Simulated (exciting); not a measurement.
**Core excitons at the F K edge of PbBrF**

Wanted: the near-edge spectrum and the bound core excitons at the F K edge of PbBrF.

Calculated with exciting sodium; X-ray absorption, core-level Bethe-Salpeter equation, exchange and statically screened direct term, Tamm-Dancoff, all-electron LAPW+lo LDA.

This is a report of a sequence of runs, with most program output left out.

The database entry behind the starting cell is an old determination (1932), so it need not match the best structure at ambient conditions.

## Step 1: Set-up

It takes space group P4/nmm (No. 129, tetragonal). Conventional cell: a = 4.180 Å, b = 4.180 Å, c = 7.590 Å, α = 90.00°, β = 90.00°, γ = 90.00°. Nearest to Pb lie 4 F at 2.56 Å and 5 Br at 3.18 to 3.45 Å. Nearest to Br lie 5 Pb at 3.18 to 3.45 Å. F has 4 Pb at 2.56 Å nearest. Farther neighbours and most contacts between anions are not listed.

Coordinates:

```xyz
6
Lattice="4.1800 0.0000 0.0000 0.0000 4.1800 0.0000 0.0000 0.0000 7.5900" Properties=species:S:1:pos:R:3 pbc="T T T"
Pb    2.0900    0.0000    6.1100
Pb    0.0000    2.0900    1.4801
Br    2.0900    0.0000    2.6565
Br    0.0000    2.0900    4.9335
F     0.0000    0.0000    0.0000
F     2.0900    2.0900    0.0000
```

Differences between curves are given as r.m.s. difference over r.m.s. height.

## Step 2: The self-consistent potential

The species files are the program's own, with muffin-tin radii set in the input.

Input file input.xml:

```
<input>
  <title>PbBrF</title>
  <structure speciespath="." autormt="false" epslat="1.0e-5">
    <crystal>
      <basevect>7.8990551995 0.0000000000 0.0000000000</basevect>
      <basevect>0.0000000000 7.8990551995 0.0000000000</basevect>
      <basevect>0.0000000000 0.0000000000 14.3430212833</basevect>
    </crystal>
    <species speciesfile="Pb.xml" rmt="2.300">
      <atom coord="0.5000000000 0.0000000000 0.8050000000"/>
      <atom coord="0.0000000000 0.5000000000 0.1950000000"/>
    </species>
    <species speciesfile="Br.xml" rmt="2.300">
      <atom coord="0.5000000000 0.0000000000 0.3500000000"/>
      <atom coord="0.0000000000 0.5000000000 0.6500000000"/>
    </species>
    <species speciesfile="F.xml" rmt="2.300">
      <atom coord="0.0000000000 0.0000000000 0.0000000000"/>
      <atom coord="0.5000000000 0.5000000000 0.0000000000"/>
    </species>
  </structure>
  <groundstate do="fromscratch" xctype="LDA_PW" ngridk="4 4 2" rgkmax="7" gmaxvr="14" nempty="8" swidth="0.001" maxscl="100" epsengy="1e-5"/>
</input>
```

Command:

```console
OMP_NUM_THREADS=1 mpirun -n 4 exciting
```

It took 1.8 min on 4 MPI ranks of Intel Xeon at 2.50GHz (Skylake/Cascade Lake), shared host.

The mesh shows a gap of 2.36 eV. Core levels (Dirac, from the valence top):

| atom | level | energy (eV) |
| --- | --- | --- |
| F | 1s1/2 | -649.2 |

## Step 3: A richer basis for the empty states

Each species file gets more local orbitals, built from u and its energy derivative at 0.15 Ha and u at 0.9 Ha.

input.xml is that of step 2.

Input file SPECIES.xml, added lines:

```
<lo l="L">  <!-- L = 0, 1, 2, and 3 from Cs on -->
  <wf matchingOrder="0" trialEnergy="0.1500" searchE="false"/>
  <wf matchingOrder="1" trialEnergy="0.1500" searchE="false"/>
  <wf matchingOrder="0" trialEnergy="0.9000" searchE="false"/>
</lo>
```

Command:

```console
OMP_NUM_THREADS=1 mpirun -n 4 exciting
```

The job ended after 11 min (4 MPI ranks).

The run stopped without converging, so none of its numbers is a property of the system.

## Step 4: Screening, kernels and BSE for F atom 5

The absorber has 4 Pb at 2.56 Å (tetrahedral, site symmetry -4m2).

input.xml, as its differences from that of step 3:

```diff
@@ -21,3 +21,20 @@
   </structure>
-  <groundstate do="fromscratch" xctype="LDA_PW" ngridk="4 4 2" rgkmax="7" gmaxvr="14" nempty="8" swidth="0.001" maxscl="100" epsengy="1e-5"/>
+  <groundstate do="skip" xctype="LDA_PW" ngridk="4 4 2" rgkmax="7" gmaxvr="14" nempty="8" swidth="0.001" maxscl="100" epsengy="1e-5"/>
+  <xs xstype="BSE" ngridk="3 3 2" ngridq="3 3 2" vkloff="0.097 0.273 0.493" rgkmax="7" nempty="48" gqmax="3" lmaxapwwf="5" lmaxemat="2" broad="0.01654" tevout="true">
+    <energywindow intv="23.502 25.119" points="439"/>
+    <screening screentype="full" nempty="79"/>
+    <BSE xas="true" xasspecies="3" xasatom="1" xasedge="K" bsetype="singlet" nstlxas="1 44"/>
+    <qpointset>
+      <qpoint>0 0 0</qpoint>
+    </qpointset>
+    <plan>
+      <doonly task="xsgeneigvec"/>
+      <doonly task="writepmatxs"/>
+      <doonly task="scrgeneigvec"/>
+      <doonly task="scrwritepmat"/>
+      <doonly task="screen"/>
+      <doonly task="scrcoulint"/>
+      <doonly task="exccoulint"/>
+    </plan>
+  </xs>
 </input>
```

Input file input.xml for the last start (plan only):

```
  <plan>
    <doonly task="bse"/>
  </plan>
```

Command:

```console
OMP_NUM_THREADS=1 mpirun -n 4 exciting
OMP_NUM_THREADS=4 exciting
```

Wall time 20 min (4 MPI ranks).

Wall time by task: xsgeneigvec 16 s, writepmatxs 16 s, scrgeneigvec 11 s, scrwritepmat 12 s, screen 4.3 min, scrcoulint 3.8 min, exccoulint 11 min, bse 8 s.

The F K spectrum of F atom 5 (energy from the Kohn–Sham onset, core level to the lowest empty state found on the meshes used, 651.53 eV; the ground-state mesh sets it, and the shifted mesh has its lowest transition 0.60 eV above it; Im ε scaled to the maximum of the singlet run; cut below the end of the band set):

| E (eV) | isotropic | ε ⊥ c | ε ∥ c |
| --- | --- | --- | --- |
| -3.5 | 0.02 | 0.02 | 0.02 |
| -3.0 | 0.02 | 0.02 | 0.02 |
| -2.5 | 0.03 | 0.03 | 0.03 |
| -2.0 | 0.05 | 0.05 | 0.05 |
| -1.5 | 0.07 | 0.07 | 0.07 |
| -1.0 | 0.11 | 0.11 | 0.11 |
| -0.5 | 0.23 | 0.23 | 0.23 |
| 0.0 | 0.58 | 0.58 | 0.59 |
| 0.5 | 1.00 | 1.01 | 0.98 |
| 1.0 | 0.72 | 0.73 | 0.70 |
| 1.5 | 0.57 | 0.55 | 0.60 |
| 2.0 | 0.38 | 0.36 | 0.42 |
| 2.5 | 0.27 | 0.25 | 0.31 |
| 3.0 | 0.18 | 0.16 | 0.20 |
| 3.5 | 0.10 | 0.10 | 0.10 |
| 4.0 | 0.07 | 0.07 | 0.07 |
| 4.5 | 0.06 | 0.06 | 0.07 |
| 5.0 | 0.07 | 0.07 | 0.08 |
| 5.5 | 0.12 | 0.10 | 0.15 |
| 6.0 | 0.21 | 0.17 | 0.28 |
| 6.5 | 0.25 | 0.23 | 0.29 |
| 7.0 | 0.22 | 0.25 | 0.16 |
| 7.5 | 0.15 | 0.18 | 0.10 |
| 8.0 | 0.12 | 0.14 | 0.09 |
| 8.5 | 0.13 | 0.14 | 0.12 |
| 9.0 | 0.16 | 0.17 | 0.14 |
| 9.5 | 0.17 | 0.18 | 0.14 |
| 10.0 | 0.15 | 0.17 | 0.11 |
| 10.5 | 0.13 | 0.15 | 0.10 |
| 11.0 | 0.15 | 0.16 | 0.12 |
| 11.5 | 0.15 | 0.16 | 0.13 |
| 12.0 | 0.14 | 0.15 | 0.12 |
| 12.5 | 0.13 | 0.14 | 0.11 |
| 13.0 | 0.13 | 0.15 | 0.10 |
| 13.5 | 0.15 | 0.17 | 0.12 |
| 14.0 | 0.17 | 0.18 | 0.15 |
| 14.5 | 0.15 | 0.15 | 0.15 |
| 15.0 | 0.14 | 0.13 | 0.17 |
| 15.5 | 0.12 | 0.11 | 0.14 |
| 16.0 | 0.11 | 0.10 | 0.13 |
| 16.5 | 0.09 | 0.07 | 0.12 |
| 17.0 | 0.08 | 0.06 | 0.12 |
| 17.5 | 0.07 | 0.06 | 0.11 |
| 18.0 | 0.08 | 0.06 | 0.11 |
| 18.5 | 0.08 | 0.07 | 0.11 |
| 19.0 | 0.10 | 0.08 | 0.12 |

Maxima (height): 0.4 eV (1.00), 6.4 eV (0.25), 9.3 eV (0.17), 11.1 eV (0.15) and 13.9 eV (0.17).

The Hamiltonian has 1584 rows. The lowest groups of eigenvalues and the brightest ones, on the scale above (the program counts from the shifted mesh's onset, 0.60 eV higher). Core spinors bring spin-forbidden partners, so dark means forbidden by spin or by symmetry, and the shifted mesh splits states that symmetry would keep together:

| energy (eV) | states within 10 meV | relative strength |
| --- | --- | --- |
| -0.195 | 2 | 0.025 |
| 0.184 | 2 | 0.19 |
| 0.211 | 2 | 0.31 |
| 0.334 | 1 | dark |
| 0.345 | 1 | 0.76 |
| 0.392 | 1 | dark |
| 0.404 | 2 | 1.00 |
| 0.416 | 1 | 0.94 |
| 0.592 | 2 | 0.28 |
| 1.331 | 2 | 0.36 |
| 7.031 | 4 | 0.25 |

## Step 5: Independent particles

input.xml, as its differences from that of step 4:

```diff
@@ -25,3 +25,3 @@
     <screening screentype="full" nempty="79"/>
-    <BSE xas="true" xasspecies="3" xasatom="1" xasedge="K" bsetype="singlet" nstlxas="1 44"/>
+    <BSE xas="true" xasspecies="3" xasatom="1" xasedge="K" bsetype="IP" nstlxas="1 44"/>
     <qpointset>
@@ -30,9 +30,3 @@
     <plan>
-      <doonly task="xsgeneigvec"/>
-      <doonly task="writepmatxs"/>
-      <doonly task="scrgeneigvec"/>
-      <doonly task="scrwritepmat"/>
-      <doonly task="screen"/>
-      <doonly task="scrcoulint"/>
-      <doonly task="exccoulint"/>
+      <doonly task="bse"/>
     </plan>
```

Command:

```console
OMP_NUM_THREADS=4 exciting
```

It took 4.5 s on 4 threads.

Maxima (height): 2.9 eV (0.64), 7.8 eV (0.23), 9.9 eV (0.18), 11.8 eV (0.17) and 15.5 eV (0.21). Against the singlet run the r.m.s. difference is 82 %. Moving the earlier curve by +2.0 eV leaves 32 %. The highest maximum lies at 2.9 eV (0.64), against 0.4 eV (1.00).

## Step 6: Exchange alone

input.xml, as its differences from that of step 5:

```diff
@@ -25,3 +25,3 @@
     <screening screentype="full" nempty="79"/>
-    <BSE xas="true" xasspecies="3" xasatom="1" xasedge="K" bsetype="IP" nstlxas="1 44"/>
+    <BSE xas="true" xasspecies="3" xasatom="1" xasedge="K" bsetype="RPA" nstlxas="1 44"/>
     <qpointset>
```

Command:

```console
OMP_NUM_THREADS=4 exciting
```

Elapsed: 9 s, on 4 threads.

Maxima (height): 3.0 eV (0.64), 7.8 eV (0.23), 9.9 eV (0.18), 11.8 eV (0.17) and 15.5 eV (0.22). Against the independent-particle run the r.m.s. difference is 2 %.

## Step 7: Coarser mesh

Changed against the first singlet run: k mesh from 3×3×2 to 2×2×1.

input.xml, as its differences from that of step 6:

```diff
@@ -22,6 +22,6 @@
   <groundstate do="skip" xctype="LDA_PW" ngridk="4 4 2" rgkmax="7" gmaxvr="14" nempty="8" swidth="0.001" maxscl="100" epsengy="1e-5"/>
-  <xs xstype="BSE" ngridk="3 3 2" ngridq="3 3 2" vkloff="0.097 0.273 0.493" rgkmax="7" nempty="48" gqmax="3" lmaxapwwf="5" lmaxemat="2" broad="0.01654" tevout="true">
+  <xs xstype="BSE" ngridk="2 2 1" ngridq="2 2 1" vkloff="0.097 0.273 0.493" rgkmax="7" nempty="48" gqmax="3" lmaxapwwf="5" lmaxemat="2" broad="0.01654" tevout="true">
     <energywindow intv="23.502 25.119" points="439"/>
     <screening screentype="full" nempty="79"/>
-    <BSE xas="true" xasspecies="3" xasatom="1" xasedge="K" bsetype="RPA" nstlxas="1 44"/>
+    <BSE xas="true" xasspecies="3" xasatom="1" xasedge="K" bsetype="singlet" nstlxas="1 44"/>
     <qpointset>
@@ -30,3 +30,9 @@
     <plan>
-      <doonly task="bse"/>
+      <doonly task="xsgeneigvec"/>
+      <doonly task="writepmatxs"/>
+      <doonly task="scrgeneigvec"/>
+      <doonly task="scrwritepmat"/>
+      <doonly task="screen"/>
+      <doonly task="scrcoulint"/>
+      <doonly task="exccoulint"/>
     </plan>
```

Input file input.xml for the last start (plan only):

```
  <plan>
    <doonly task="bse"/>
  </plan>
```

Command:

```console
OMP_NUM_THREADS=1 mpirun -n 4 exciting
OMP_NUM_THREADS=4 exciting
```

It took 4.3 min on 4 MPI ranks.

These settings are cheaper. The spectrum differs from the singlet run by 25 % r.m.s. The highest maximum lies at 0.1 eV (0.80), against 0.4 eV (1.00). The first bright state moves from 0.18 to -0.59 eV. The lowest bare transition of this run lies at 0.37 eV, against 0.60. A coarse mesh samples few band energies, and it inflates the long-range part of the attraction.

| E (eV) | first run | this run |
| --- | --- | --- |
| -4.0 | 0.02 | 0.02 |
| -3.0 | 0.02 | 0.03 |
| -2.0 | 0.05 | 0.05 |
| -1.0 | 0.11 | 0.16 |
| 0.0 | 0.58 | 0.77 |
| 1.0 | 0.72 | 0.66 |
| 2.0 | 0.38 | 0.43 |
| 3.0 | 0.18 | 0.17 |
| 4.0 | 0.07 | 0.07 |
| 5.0 | 0.07 | 0.06 |
| 6.0 | 0.21 | 0.13 |
| 7.0 | 0.22 | 0.19 |
| 8.0 | 0.12 | 0.19 |
| 9.0 | 0.16 | 0.19 |
| 10.0 | 0.15 | 0.19 |
| 11.0 | 0.15 | 0.13 |
| 12.0 | 0.14 | 0.14 |
| 13.0 | 0.13 | 0.10 |
| 14.0 | 0.17 | 0.12 |
| 15.0 | 0.14 | 0.12 |
| 16.0 | 0.11 | 0.15 |
| 17.0 | 0.08 | 0.13 |
| 18.0 | 0.08 | 0.10 |
| 19.0 | 0.10 | 0.09 |

## Step 8: The levels of theory side by side

| level | curve passes 0.15 (eV) | highest maximum (eV) | its height |
| --- | --- | --- | --- |
| IP | 0.8 | 2.9 | 0.64 |
| RPA | 0.8 | 3.0 | 0.64 |
| singlet | -0.7 | 0.4 | 1.00 |

| E (eV) | IP | RPA | singlet |
| --- | --- | --- | --- |
| -3.0 | 0.01 | 0.01 | 0.02 |
| -2.0 | 0.02 | 0.02 | 0.05 |
| -1.0 | 0.03 | 0.03 | 0.11 |
| 0.0 | 0.06 | 0.05 | 0.58 |
| 1.0 | 0.22 | 0.21 | 0.72 |
| 2.0 | 0.44 | 0.42 | 0.38 |
| 3.0 | 0.64 | 0.64 | 0.18 |
| 4.0 | 0.27 | 0.28 | 0.07 |
| 5.0 | 0.08 | 0.09 | 0.07 |
| 6.0 | 0.08 | 0.08 | 0.21 |
| 7.0 | 0.17 | 0.17 | 0.22 |
| 8.0 | 0.23 | 0.23 | 0.12 |
| 9.0 | 0.14 | 0.14 | 0.16 |
| 10.0 | 0.18 | 0.18 | 0.15 |
| 11.0 | 0.16 | 0.16 | 0.15 |
| 12.0 | 0.17 | 0.17 | 0.14 |
| 13.0 | 0.16 | 0.16 | 0.13 |
| 14.0 | 0.16 | 0.16 | 0.17 |
| 15.0 | 0.20 | 0.20 | 0.14 |
| 16.0 | 0.18 | 0.19 | 0.11 |
| 17.0 | 0.14 | 0.14 | 0.08 |
| 18.0 | 0.10 | 0.11 | 0.08 |
| 19.0 | 0.11 | 0.11 | 0.10 |

## Step 9: Outcome

| Item | Value |
| --- | --- |
| absorber and edge | F K, atom 5 |
| surroundings | 4 Pb at 2.56 Å (tetrahedral, site symmetry -4m2) |
| first bright state | 0.18 eV from the Kohn–Sham onset, on this mesh |
| highest maximum | 0.4 eV |
| cost of the BSE run | 20 min on 4 MPI ranks of Intel Xeon at 2.50GHz (Skylake/Cascade Lake), shared host; the last task ran on as many threads |

In words: Is a core exciton bound? Undecided on this mesh: the first bright state (over 5 % of the brightest) lies at 0.18 eV from the Kohn–Sham onset and at -0.42 eV from the lowest bare transition of its own mesh; weaker or dark states reach down to -0.19 eV. Exchange alone changes the independent-particle spectrum by 1.8 % r.m.s. A mesh of 18 points doesn't converge binding energies, and fine structure above the first lines is partly noise of the mesh. The kernel cutoff is low for a compact core orbital, so the effect of exchange is a lower bound. The zero comes from the unshifted 4×4×2 ground-state mesh; it is exact only where the band minimum lies on that mesh. The Kohn–Sham onset, 652 eV, is no photon energy: the scale needs a rigid shift. No quasiparticle correction widens the gap or stretches the bands. Vibrations and energy-dependent lifetimes are left out. The structure is a published determination, not relaxed.

[Logs are printed without paths, hosts, clocks, repeated set-up lines and the standing remarks that a program may print on its own settings, such as how far it seeks lower states.]

[Hosts, paths, dates, database ids (printed as entryN), source tags and the programs' standing remarks are cut or masked in the printed files.]
